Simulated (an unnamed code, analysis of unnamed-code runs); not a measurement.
# The self-interstitial Mg_i (7-fold void) in MgB2C2 (Pnnm) at charge +1

One charge state (+1) of a self-interstitial in MgB2C2 (Pnnm), run in a cell of 60 host atoms with 1 Mg put in.

Method: plane-wave PAW DFT, PBEsol; relaxation and single points of a defect supercell at fixed charge in a uniform background, in the unnamed code.

## 1. Starting point

The cell holds 61 atoms: 13 Mg, 24 B and 24 C. Cell: a = 8.528 Å, b = 8.528 Å, c = 8.298 Å, α = 90.0°, β = 90.0°, γ = 65.6°. It derives from MgB2C2 (space group Pnnm). Nearest the centre at fractional (0.770, 0.185, 0.168): Mg61 at 0.00 Å, C15 at 2.12 Å, B32 at 2.12 Å, C13 at 2.12 Å, B6 at 2.12 Å, B12 at 2.13 Å, C38 at 2.25 Å, C18 at 2.26 Å. The cell carries charge +1.

Screening for the image-charge correction: ε∞ = (10.49, 6.47, 9.36), ε0 = (15.97, 10.30, 13.23), from a response run on this crystal (DFPT, PBEsol) at that run's own cell.

The cell's shortest repeat is 8.3 Å.

Spin is on, and the cell's moment is fixed at 1 μB.

## 2. Geometry, PBEsol

Random displacements of about 0.05 Å break the site symmetry at the start, so that the relaxation can reach a distorted minimum if there is one. Forces are taken at the zone centre alone. The cell holds 1 electron fewer than the neutral one, with a uniform background that keeps it neutral on the whole. The electron count is odd, so at least one spin is unpaired; this run locks the moment at 1 μB.

The input, qp1_M1.relax_smeared/input.yaml:

```yaml
crystal:
  lattice:
    - [4.61713647, 7.17054466, 0.0]
    - [-4.61713647, 7.17054466, 0.0]
    - [0.0, 0.0, 8.29776874]
  atoms:
    - { symbol: Mg, position: [0.0, 0.5, 0.16666667] }
    - { symbol: Mg, position: [0.5, 0.0, 0.16666667] }
    - { symbol: Mg, position: [0.0, 0.0, 0.0] }
    - { symbol: Mg, position: [0.5, 0.5, 0.0] }
    - { symbol: B, position: [0.30686821, 0.42273103, 0.16666667] }
    - { symbol: B, position: [0.80686821, 0.92273103, 0.16666667] }
    - { symbol: B, position: [0.19313179, 0.07726897, 0.16666667] }
    - { symbol: B, position: [0.69313179, 0.57726897, 0.16666667] }
    - { symbol: B, position: [0.42273103, 0.80686821, 0.0] }
    - { symbol: B, position: [0.92273103, 0.30686821, 0.0] }
    - { symbol: B, position: [0.07726897, 0.69313179, 0.0] }
    - { symbol: B, position: [0.57726897, 0.19313179, 0.0] }
    - { symbol: C, position: [0.002565, 0.21825059, 0.16666667] }
    - { symbol: C, position: [0.502565, 0.71825059, 0.16666667] }
    - { symbol: C, position: [0.497435, 0.28174941, 0.16666667] }
    - { symbol: C, position: [0.997435, 0.78174941, 0.16666667] }
    - { symbol: C, position: [0.21825059, 0.502565, 0.0] }
    - { symbol: C, position: [0.71825059, 0.002565, 0.0] }
    - { symbol: C, position: [0.28174941, 0.997435, 0.0] }
    - { symbol: C, position: [0.78174941, 0.497435, 0.0] }
    - { symbol: Mg, position: [0.0, 0.5, 0.5] }
    - { symbol: Mg, position: [0.5, 0.0, 0.5] }
    - { symbol: Mg, position: [0.0, 0.0, 0.33333333] }
    - { symbol: Mg, position: [0.5, 0.5, 0.33333333] }
    - { symbol: B, position: [0.30686821, 0.42273103, 0.5] }
    - { symbol: B, position: [0.80686821, 0.92273103, 0.5] }
    - { symbol: B, position: [0.19313179, 0.07726897, 0.5] }
    - { symbol: B, position: [0.69313179, 0.57726897, 0.5] }
    - { symbol: B, position: [0.42273103, 0.80686821, 0.33333333] }
    - { symbol: B, position: [0.92273103, 0.30686821, 0.33333333] }
    - { symbol: B, position: [0.07726897, 0.69313179, 0.33333333] }
    - { symbol: B, position: [0.57726897, 0.19313179, 0.33333333] }
    - { symbol: C, position: [0.002565, 0.21825059, 0.5] }
    - { symbol: C, position: [0.502565, 0.71825059, 0.5] }
    - { symbol: C, position: [0.497435, 0.28174941, 0.5] }
    - { symbol: C, position: [0.997435, 0.78174941, 0.5] }
    - { symbol: C, position: [0.21825059, 0.502565, 0.33333333] }
    - { symbol: C, position: [0.71825059, 0.002565, 0.33333333] }
    - { symbol: C, position: [0.28174941, 0.997435, 0.33333333] }
    - { symbol: C, position: [0.78174941, 0.497435, 0.33333333] }
    - { symbol: Mg, position: [0.0, 0.5, 0.83333333] }
    - { symbol: Mg, position: [0.5, 0.0, 0.83333333] }
    - { symbol: Mg, position: [0.0, 0.0, 0.66666667] }
    - { symbol: Mg, position: [0.5, 0.5, 0.66666667] }
    - { symbol: B, position: [0.30686821, 0.42273103, 0.83333333] }
    - { symbol: B, position: [0.80686821, 0.92273103, 0.83333333] }
    - { symbol: B, position: [0.19313179, 0.07726897, 0.83333333] }
    - { symbol: B, position: [0.69313179, 0.57726897, 0.83333333] }
    - { symbol: B, position: [0.42273103, 0.80686821, 0.66666667] }
    - { symbol: B, position: [0.92273103, 0.30686821, 0.66666667] }
    - { symbol: B, position: [0.07726897, 0.69313179, 0.66666667] }
    - { symbol: B, position: [0.57726897, 0.19313179, 0.66666667] }
    - { symbol: C, position: [0.002565, 0.21825059, 0.83333333] }
    - { symbol: C, position: [0.502565, 0.71825059, 0.83333333] }
    - { symbol: C, position: [0.497435, 0.28174941, 0.83333333] }
    - { symbol: C, position: [0.997435, 0.78174941, 0.83333333] }
    - { symbol: C, position: [0.21825059, 0.502565, 0.66666667] }
    - { symbol: C, position: [0.71825059, 0.002565, 0.66666667] }
    - { symbol: C, position: [0.28174941, 0.997435, 0.66666667] }
    - { symbol: C, position: [0.78174941, 0.497435, 0.66666667] }
    - { symbol: Mg, position: [0.769781, 0.184633, 0.167734] }
  host:
    repeats: [1, 1, 3]
    atoms:
      - { symbol: Mg, position: [0.0, 0.5, 0.5] }
      - { symbol: Mg, position: [0.5, 0.0, 0.5] }
      # ... 18 more atoms of the perfect host
total_charge: 1
basis:
  ecutwfc: 420
  xc_grid: 2
hamiltonian:
  xc: pbesol
  pseudopotentials: { kind: paw, paw: { folder: soft_1 }, xc_functional: pbe }
kpoints:
  mp_grid: { grid: [1, 1, 1] }
magnetization:
  spin_polarized: true
  initial_magnetization: 1
  spin_locking: { lock_magnetization: hard }
scf:
  occupations: { method: fermi_dirac, width: 0.01 }
  max_iter: 100
output:
  forces: true
  charged_corrections:
    epsilon: [10.49, 6.47, 9.36]
    static_epsilon: [15.97, 10.3, 13.23]
    defect_position: [0.769781, 0.184633, 0.167734]
relax:
  f_tol: 0.01
  max_steps: 80
  random_displacement: { amplitude: 0.05, seed: 2139 }
checkpoint:
  write: "../qp1_M1.relax_smeared.run"
  compress: false
  write_wavefunctions: true
  write_every: 100000
```

The run is started by

```console
> dft run input.yaml --threads 4 --pin off --max-ram 7536MiB --backend cpu --events-out ev --progress --plain --runs-dir out
```

Numbers of over 12 decimals in the logs are rounded to 6 here.

Output:

```text
[... repeated set-up lines and file paths are left out, and long positions are rounded to six places ...]
Engine: dft, aarch64-unknown-linux-gnu
Pseudopotentials: kind: paw
Pseudopotential: Mg, paw, valence charge 10, recommended cutoff 420 eV (normal), soft_1/Mg.paw
Pseudopotential: B, paw, valence charge 3, recommended cutoff 420 eV (normal), soft_1/B.paw
Pseudopotential: C, paw, valence charge 4, recommended cutoff 420 eV (normal), soft_1/C.paw
Functional definition: PBEsol
  exchange = pbesol_x
  correlation = pbesol_c
Crystal: 61 atoms, lattice volume = 549.435 Å³
Basis set: ecut = 420 eV, 10723 PW (Γ), exchange–correlation on 120×120×120 points (8 copies of the dense FFT grid, shifted against one another)
Bands: 210, of which v1, the nominal top of the filled ones, is band 149 counted from 1 (148 counted from 0)
Symmetry: 1 space group operations
k-points: 1
Non-local potential: Mg, projectors of the file, l = 0: 3, l = 1: 2, l = 2: 1
Non-local potential: B, projectors of the file, l = 0: 2, l = 1: 2, l = 2: 1
Non-local potential: C, projectors of the file, l = 0: 2, l = 1: 2, l = 2: 1
PAW form: soft (Blöchl's): semilocal exchange-correlation on the pseudo side does not see the compensation charge
PAW frozen core: Mg, regenerated for the run's functional, and the local potential with it (the file was generated under x = pbe(κ = 0.804, μ = 0.219515), c = pbe(β = 0.066725))
PAW frozen core: B, regenerated for the run's functional, and the local potential with it (the file was generated under x = pbe(κ = 0.804, μ = 0.219515), c = pbe(β = 0.066725))
PAW frozen core: C, regenerated for the run's functional, and the local potential with it (the file was generated under x = pbe(κ = 0.804, μ = 0.219515), c = pbe(β = 0.066725))
PAW one-centre angular grid: Mg, 110 points (default); XC on 64 Gauss nodes
PAW one-centre angular grid: B, 110 points (default); XC on 64 Gauss nodes
PAW one-centre angular grid: C, 110 points (default); XC on 64 Gauss nodes
Initial density: superposition of atomic densities (chi_scale 0.1, normalization cell, long waves kept (reshape's long-wave potential 0.18 eV rms))
Starting moments: Σ|m| = 1 μB on 61 of 61 sites
Initial wavefunctions: pseudopotential atomic-orbital guess
Functional: x = pbesol(κ = 0.804, μ = 0.123457), c = pbesol(β = 0.046)
SCF iter   1: F=—  HF=-34482.389850 eV  |F-HF|=—  |Δ(HF+E_count)|=         —  Δρ=5.49e-2 (↑5.38e-2 ↓5.49e-2)  dr2=7.97e1  dr2_m=2.78e-2  M=1.000 μB ∫|m|=1.006 μB  β_m=0.30  ethr=3.10e-3  ⟨swp⟩=7.0  Hψ=2026  notcnv=0  defer=32
preconditioner: auto → Resta (q_TF=auto, 2.462 Å⁻¹)  ε∞=3.8  [insulator: Δε(μ)=0.166 eV  Ē_g=13.041 eV  σ=0.010 eV  W_gap=1.00  n_scr=148 (ndim 8)  ℏωp=22.0 eV  f_vac=0.000  D(μ)=0.05/eV (n_scr^D=0)  ε∞_Penn≈3.8]
spin=Collinear: Resta preconditioning applied to the charge; magnetization (m = ρ↑ − ρ↓) channel mixes plain (no charge-response kernel on spin).
SCF iter   2: F=—  HF=-34466.737956 eV  |F-HF|=—  |Δ(HF+E_count)|=    1.57e1  Δρ=3.59e-2 (↑3.50e-2 ↓3.59e-2)  dr2=3.37e1  dr2_m=1.25e-2  M=1.000 μB ∫|m|=1.010 μB  β_m=0.56  ethr=3.10e-3  ⟨swp⟩=2.0  Hψ=672  notcnv=0  defer=112
SCF iter   3: F=—  HF=-34455.238215 eV  |F-HF|=—  |Δ(HF+E_count)|=    1.15e1  Δρ=7.11e-3 (↑7.11e-3 ↓6.61e-3)  dr2=1.39e0  dr2_m=1.50e-2  M=1.000 μB ∫|m|=1.072 μB  β_m=0.65  ethr=3.10e-3  ⟨swp⟩=4.0  Hψ=523  notcnv=0  defer=112
SCF iter   4: F=—  HF=-34454.924717 eV  |F-HF|=—  |Δ(HF+E_count)|=   3.13e-1  Δρ=2.36e-3 (↑2.36e-3 ↓1.96e-3)  dr2=2.04e-1  dr2_m=2.09e-3  M=1.000 μB ∫|m|=1.136 μB  β_m=0.65  ethr=4.66e-4  ⟨swp⟩=2.0  Hψ=636  notcnv=0  defer=112
SCF iter   5: F=—  HF=-34454.908894 eV  |F-HF|=—  |Δ(HF+E_count)|=   1.58e-2  Δρ=1.13e-3 (↑1.13e-3 ↓9.36e-4)  dr2=3.32e-2  dr2_m=6.87e-4  M=1.000 μB ∫|m|=1.175 μB  β_m=0.78  ethr=6.85e-5  ⟨swp⟩=3.0  Hψ=465  notcnv=0  defer=112
SCF iter   6: F=—  HF=-34454.913023 eV  |F-HF|=—  |Δ(HF+E_count)|=   4.13e-3  Δρ=3.67e-4 (↑3.67e-4 ↓3.34e-4)  dr2=5.78e-3  dr2_m=4.47e-5  M=1.000 μB ∫|m|=1.201 μB  β_m=0.75  ethr=1.12e-5  ⟨swp⟩=3.0  Hψ=472  notcnv=0  defer=112
SCF iter   7: F=—  HF=-34454.913393 eV  |F-HF|=—  |Δ(HF+E_count)|=   3.69e-4  Δρ=1.41e-4 (↑1.41e-4 ↓1.17e-4)  dr2=4.90e-4  dr2_m=1.04e-5  M=1.000 μB ∫|m|=1.213 μB  β_m=0.87  ethr=1.95e-6  ⟨swp⟩=2.0  Hψ=458  notcnv=0  defer=112
SCF iter   8: F=—  HF=-34454.913781 eV  |F-HF|=—  |Δ(HF+E_count)|=   3.88e-4  Δρ=3.98e-5 (↑3.94e-5 ↓3.98e-5)  dr2=4.70e-5  dr2_m=4.12e-7  M=1.000 μB ∫|m|=1.216 μB  β_m=0.84  ethr=1.65e-7  ⟨swp⟩=2.0  Hψ=591  notcnv=0  defer=112
SCF iter   9: F=—  HF=-34454.913786 eV  |F-HF|=—  |Δ(HF+E_count)|=   5.68e-6  Δρ=1.07e-5 (↑1.07e-5 ↓9.47e-6)  dr2=2.64e-6  dr2_m=4.70e-8  M=1.000 μB ∫|m|=1.217 μB  β_m=0.88  ethr=1.58e-8  ⟨swp⟩=2.0  Hψ=501  notcnv=0  defer=112
SCF iter  10: F=-34454.913787 eV  HF=-34454.913787 eV  |F-HF|=8.01e-8  |Δ(HF+E_count)|=   7.18e-7  Δρ=3.14e-6 (↑3.14e-6 ↓3.14e-6)  dr2=2.84e-7  dr2_m=5.60e-9  M=1.000 μB ∫|m|=1.217 μB  ethr=8.42e-10  ⟨swp⟩=3.0  Hψ=1009  notcnv=0
SCF 1 converged in 10 iterations: F = -34454.913787 eV  dr2 = 2.84e-7
  greatest PAW one-centre occupation: 1.000 electrons in one spin orbital (limit 2), on the Mg atom at site 60 (counted from 0), in its partial waves of l = 1
relax step   1: F+E_penalty+E_count = -34454.91378698 eV  Δ(F+E_penalty+E_count) = +0.000e0 eV  max|allowed force component| = 3.465e0 eV/Å  Δτ_max = 0.0000 Å  (10 SCF iters, dr2 threshold 2.50e-6 eV, accepted)
[... the SCF cycles and remarks between the steps are left out from here to the last step ...]
relax step   2: F+E_penalty+E_count = -34457.09284081 eV  Δ(F+E_penalty+E_count) = -2.179e0 eV  max|allowed force component| = 2.185e0 eV/Å  Δτ_max = 0.1111 Å  (6 SCF iters, dr2 threshold 1.00e-4 eV, accepted)
relax step   3: F+E_penalty+E_count = -34457.99473279 eV  Δ(F+E_penalty+E_count) = -9.019e-1 eV  max|allowed force component| = 1.029e0 eV/Å  Δτ_max = 0.2000 Å  (5 SCF iters, dr2 threshold 1.00e-4 eV, accepted)
relax step   4: F+E_penalty+E_count = -34458.20897939 eV  Δ(F+E_penalty+E_count) = -2.142e-1 eV  max|allowed force component| = 2.552e-1 eV/Å  Δτ_max = 0.2000 Å  (5 SCF iters, dr2 threshold 1.00e-4 eV, accepted)
relax step   5: F+E_penalty+E_count = -34458.24501718 eV  Δ(F+E_penalty+E_count) = -3.604e-2 eV  max|allowed force component| = 1.307e-1 eV/Å  Δτ_max = 0.0577 Å  (8 SCF iters, dr2 threshold 4.07e-6 eV, accepted)
relax step   6: F+E_penalty+E_count = -34458.23816839 eV  Δ(F+E_penalty+E_count) = +6.849e-3 eV  max|allowed force component| = 1.848e-1 eV/Å  Δτ_max = 0.0274 Å  (8 SCF iters, dr2 threshold 1.07e-6 eV, rejected (line search))
[...]
relax step  12: F+E_penalty+E_count = -34458.28370392 eV  Δ(F+E_penalty+E_count) = -6.716e-3 eV  max|allowed force component| = 4.214e-2 eV/Å  Δτ_max = 0.0146 Å  (8 SCF iters, accepted)
relax step  13: F+E_penalty+E_count = -34458.28159578 eV  Δ(F+E_penalty+E_count) = +2.108e-3 eV  max|allowed force component| = 9.475e-2 eV/Å  Δτ_max = 0.0223 Å  (7 SCF iters, dr2 threshold 8.78e-7 eV, rejected (line search))
relax step  14: F+E_penalty+E_count = -34458.28645143 eV  Δ(F+E_penalty+E_count) = -2.748e-3 eV  max|allowed force component| = 3.813e-2 eV/Å  Δτ_max = 0.0111 Å  (8 SCF iters, accepted)
relax step  15: F+E_penalty+E_count = -34458.28737084 eV  Δ(F+E_penalty+E_count) = -9.194e-4 eV  max|allowed force component| = 3.510e-2 eV/Å  Δτ_max = 0.0114 Å  (7 SCF iters, dr2 threshold 7.19e-7 eV, accepted)
relax step  16: F+E_penalty+E_count = -34458.28808632 eV  Δ(F+E_penalty+E_count) = -7.155e-4 eV  max|allowed force component| = 1.190e-2 eV/Å  Δτ_max = 0.0051 Å  (6 SCF iters, dr2 threshold 1.01e-6 eV, accepted)
SCF iter   1: F=—  HF=-34458.288117 eV  |F-HF|=—  |Δ(HF+E_count)|=         —  Δρ=1.39e-4 (↑1.39e-4 ↓1.37e-4)  dr2=6.67e-4  dr2_m=1.60e-6  M=1.000 μB ∫|m|=1.154 μB  β_m=0.30  ethr=1.33e-6  ⟨swp⟩=4.0  Hψ=886  notcnv=0  defer=112
SCF iter   2: F=—  HF=-34458.288021 eV  |F-HF|=—  |Δ(HF+E_count)|=   9.59e-5  Δρ=9.21e-5 (↑9.21e-5 ↓9.14e-5)  dr2=2.27e-4  dr2_m=6.72e-7  M=1.000 μB ∫|m|=1.154 μB  β_m=0.53  ethr=2.25e-7  ⟨swp⟩=1.0  Hψ=484  notcnv=0  defer=112
SCF iter   3: F=—  HF=-34458.287954 eV  |F-HF|=—  |Δ(HF+E_count)|=   6.70e-5  Δρ=1.69e-5 (↑1.69e-5 ↓1.68e-5)  dr2=5.06e-6  dr2_m=4.46e-8  M=1.000 μB ∫|m|=1.154 μB  β_m=0.71  ethr=7.63e-8  ⟨swp⟩=2.0  Hψ=451  notcnv=0  defer=112
SCF iter   4: F=—  HF=-34458.288149 eV  |F-HF|=—  |Δ(HF+E_count)|=   1.95e-4  Δρ=3.73e-6 (↑3.60e-6 ↓3.73e-6)  dr2=3.71e-7  dr2_m=1.44e-9  M=1.000 μB ∫|m|=1.154 μB  β_m=0.70  ethr=1.70e-9  ⟨swp⟩=2.0  Hψ=498  notcnv=0  defer=112
iter 5 did not close the SCF: its close was put off for a magnetic moment that had not settled (scf_convergence_deferred on its scf_iter line)
SCF iter   5: F=-34458.288149 eV  HF=-34458.288149 eV  |F-HF|=7.28e-10  |Δ(HF+E_count)|=   3.84e-8  Δρ=1.21e-6 (↑1.21e-6 ↓1.10e-6)  dr2=3.86e-8  dr2_m=9.48e-10  M=1.000 μB ∫|m|=1.154 μB  β_m=0.85  ethr=3.37e-11  ⟨swp⟩=4.0  Hψ=1292  notcnv=0
SCF iter   6: F=-34458.288149 eV  HF=-34458.288149 eV  |F-HF|=1.28e-9  |Δ(HF+E_count)|=   8.08e-9  Δρ=4.12e-7 (↑4.12e-7 ↓4.02e-7)  dr2=6.00e-9  dr2_m=2.74e-11  M=1.000 μB ∫|m|=1.154 μB  ethr=1.30e-11  ⟨swp⟩=1.0  Hψ=889  notcnv=0
SCF 17 converged in 6 iterations: F = -34458.288149 eV  dr2 = 6.00e-9
relax step  17: F+E_penalty+E_count = -34458.28814880 eV  Δ(F+E_penalty+E_count) = -6.247e-5 eV  max|allowed force component| = 5.930e-3 eV/Å  Δτ_max = 0.0017 Å  (6 SCF iters, accepted)
NSCF: frozen V_eff on 1 k-points
the band table was solved once a step of the walk had ended and its energy, with any forces and stress, was formed, with the checks that follow a solve (1909 applications of the Hamiltonian). They found nothing against the state; [...]
SCF converged after 6 iterations
Stability checked in part: among states of this total moment the steps that led to this state did not find it unstable. No probe was made; neither looks for a lower state of another moment (fixed_total_moment; see scf.lower_state_search)
Magnetization: 1.0000 μB (149.0000 up, 148.0000 down)
Absolute magnetization: 1.1570 μB (∫|ρ↑−ρ↓|, with the PAW one-centre terms)
Spin contamination: 0.0019 ħ² per cell (⟨S²⟩ above its minimum at these occupations)
Per-site moments (μB) at R_I (Å): [(0.00492216, 0.953794), (0.00492014, 0.953755), (0.00223691, 0.933358), [... 58 left out ...]
Free energy (F): -34458.288149 eV
Harris-Foulkes:  -34458.288149 eV  (|F-HF|=1.28e-9)
Internal energy: -34458.288111 eV  (E = F + TS)
E sigma→0 (E₀):  -34458.288130 eV
Entropy (-TS):   -0.000038 eV (-0.001 meV/atom)
Fermi energy:    9.732901 (↑ 9.735934, ↓ 9.131865) eV
--- Per-component energies (eV) ---
  E_band       = -3893.325719
  E_kinetic    = 4236.412031
  E_local      = -24942.668314  (includes V_loc(G=0)·N_el)
  E_nonlocal   = 3289.382581
  E_hartree    = 8539.920802
  E_xc         = -2262.160532
  E_vxc        = -2776.452876  (∫ρ·V_xc dr)
  E_paw        = -7864.746285  (= ΣΔE_a)
  E_vpaw       = -779.840448  (= ΣTr[D̂ρ^β])
  E_aug_tail   = -0.001190  (compensation charges beyond the density's cutoff)
  E_ewald      = -15456.051888
  E_core_change = 1.624684  (= ΣΔE_core)
  E_smearing   = -0.000038  (= −TS)
  E_closure    = -0.000000  (closes the sum)
  E_deformation_potential = 17.023844  (in the stress; not in F)
  Σ components = -34458.288149   (vs F -34458.288149, Δ=0.00e0)
--- Forces (eV/Å), atoms counted from 1 ---
  atom   1  Mg     0.00078575    -0.00127381    -0.00160686
  atom   2  Mg    -0.00049586     0.00255223    -0.00135962
  atom   3  Mg    -0.00224830    -0.00065375     0.00294005
  [... 2 atoms left out ...]
  atom   6  B     -0.00157820    -0.00140505    -0.00208789
  [... 5 atoms left out ...]
  atom  12  B     -0.00031311    -0.00016755     0.00044999
  atom  13  C      0.00068070     0.00250832    -0.00044943
  [... 1 atom left out ...]
  atom  15  C      0.00003406    -0.00134433    -0.00013171
  [... 2 atoms left out ...]
  atom  18  C      0.00240486    -0.00283872     0.00274518
  [... 4 atoms left out ...]
  atom  23  Mg    -0.00294587    -0.00016912    -0.00308968
  [... 8 atoms left out ...]
  atom  32  B      0.00193989    -0.00546657     0.00046301
  [... 5 atoms left out ...]
  atom  38  C     -0.00107521    -0.00241817     0.00037088
  [... 22 atoms left out ...]
  atom  61  Mg     0.00107921     0.00077271    -0.00490324
  max |Σ_I F_I| component: 8.94e-6 eV/Å
--- Charged-cell corrections in eV (Makov–Payne, q = +1.000 e, ε = [15.970, 10.300, 13.230]) ---
  F (periodic)     = -34458.288149  (uncorrected; the corrections below are reported, never added to it)
  E_corr1          = +0.193788  (monopole, q²α_M/2ε̄L, of the cell on which ε is isotropic)
  F Makov-Payne    = -34458.094361  (F + E_corr1; no measured alignment; for a localised charge, not one spread in a band: unchecked)
  no potential alignment in this run, which stands beside a crystal: run the host's input off dft write-host-input, and read the two finished runs by dft place-levels (neither reads a slab, a wire or a sheet, whose cell leaves a vacuum)
--- Band table (eV) ---
  k-point 0 ↑: bands = ["-66.5949", "-66.4552", "-66.4547", "-66.4518", [... 202 left out ...] "17.2268", "17.3474", "17.3937", "17.5196"]
  k-point 0 ↓: bands = ["-66.5922", "-66.4543", "-66.4538", "-66.4510", [... 202 left out ...] "17.2601", "17.3866", "17.4131", "17.5680"]
--- Relaxed structure (17 steps of the walk, 14 accepted, 0 SCFs on fresh bases) ---
  F+E_penalty+E_count = -34458.28814880 eV   max|allowed force component| = 5.930e-3 eV/Å
  atoms:
    - { symbol: Mg, position: [-0.014314, 0.509768, 0.166166] }
    - { symbol: Mg, position: [0.515898, -0.011878, 0.166164] }
    - { symbol: Mg, position: [0.037997, -0.022348, -0.002963] }
    [... 2 atoms left out ...]
    - { symbol: B, position: [0.815035, 0.933931, 0.166130] }
    [... 5 atoms left out ...]
    - { symbol: B, position: [0.563616, 0.197105, -0.003909] }
    - { symbol: C, position: [0.017165, 0.217030, 0.166122] }
    [... 1 atom left out ...]
    - { symbol: C, position: [0.484406, 0.280859, 0.166123] }
    [... 2 atoms left out ...]
    - { symbol: C, position: [0.727002, 0.017062, 0.000301] }
    [... 4 atoms left out ...]
    - { symbol: Mg, position: [0.038062, -0.022433, 0.335180] }
    [... 8 atoms left out ...]
    - { symbol: B, position: [0.563636, 0.197144, 0.336140] }
    [... 5 atoms left out ...]
    - { symbol: C, position: [0.727075, 0.017071, 0.331910] }
    [... 22 atoms left out ...]
    - { symbol: Mg, position: [0.750784, 0.248940, 0.166287] }
```

Elapsed: 78 s, on 4 threads of Arm Neoverse V2, shared host; peak memory 0.98 GiB.

(Continued in part 2 of 2.)

[Logs are printed without paths, hosts, clocks, repeated set-up lines and the standing remarks that a program may print on its own settings, such as how far it seeks lower states.]

[Hosts, paths, dates, database ids (printed as entryN), source tags and the programs' standing remarks are cut or masked in the printed files.]

[A defect's name tells the site on which it was built; relaxed atoms can leave that site.]

[For some hosts the program warned that the k-mesh of the response run may be too coarse for force constants and the static dielectric constant; such warnings are not shown here.]
